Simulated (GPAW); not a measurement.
Entries from a set of simulations; values are calculated unless marked as measured.

**Bands by layer and vacuum level of bilayer T-HfS2**

The cell holds 6 atoms: 4 S and 2 Hf. Its edges and angles: a = 3.640 Å, b = 3.640 Å, c = 23.914 Å, α = 90.0°, β = 90.0°, γ = 120.0°. It derives from HfS2. How the cell was made: sheets cut from a layered crystal; 2 sheets.; then relaxed. Regions: L1, 1 atom (1 S); L2, 1 atom (1 Hf); L3, 1 atom (1 S); rest, 3 atoms (2 S and 1 Hf). Vacuum lies along c.

| Item | Value |
| --- | --- |
| method | DFT, PBEsol, PAW datasets of GPAW, plane waves, scalar-relativistic |
| program | GPAW 26.7.0 |
| settings of one run | cutoff 420 eV, 12×12×1 k-mesh, Fermi-Dirac occupations, smearing width 0.02 eV, gpaw pw, DOS method Gaussian, spectral half width 0.2 eV, supercell matrix ([1, 0, 0], [0, 1, 0], [0, 0, 1]), weights of the smooth orbitals' Fourier coefficients, renormalised |
| cost | 2 runs, 3.6 min in all on 4 MPI ranks of Intel Xeon 6975P-C (Granite Rapids), shared host (the runs of this entry) |
| notes | Spin–orbit coupling is left out, which matters for the heavy atoms here. The affinity uses the Kohn–Sham gap, which is too small, so the true affinity is lower and the true ionisation potential usually higher. |
| ionisation potential | 6.39 eV |
| electron affinity (Kohn–Sham) | 5.19 eV |

The valence top of bilayer T-HfS2 lies 6.39 eV below the vacuum and the lowest empty level 5.19 eV. The gap on the path is indirect, from Γ to M.

[Hosts, paths, dates, database ids (printed as entryN), source tags and the programs' standing remarks are cut or masked in the printed files.]

[Maps of the electrostatic potential energy from the unnamed code leave out the sawtooth potential of an applied field or a dipole correction, so their vacuum need not be flat; work functions include it.]
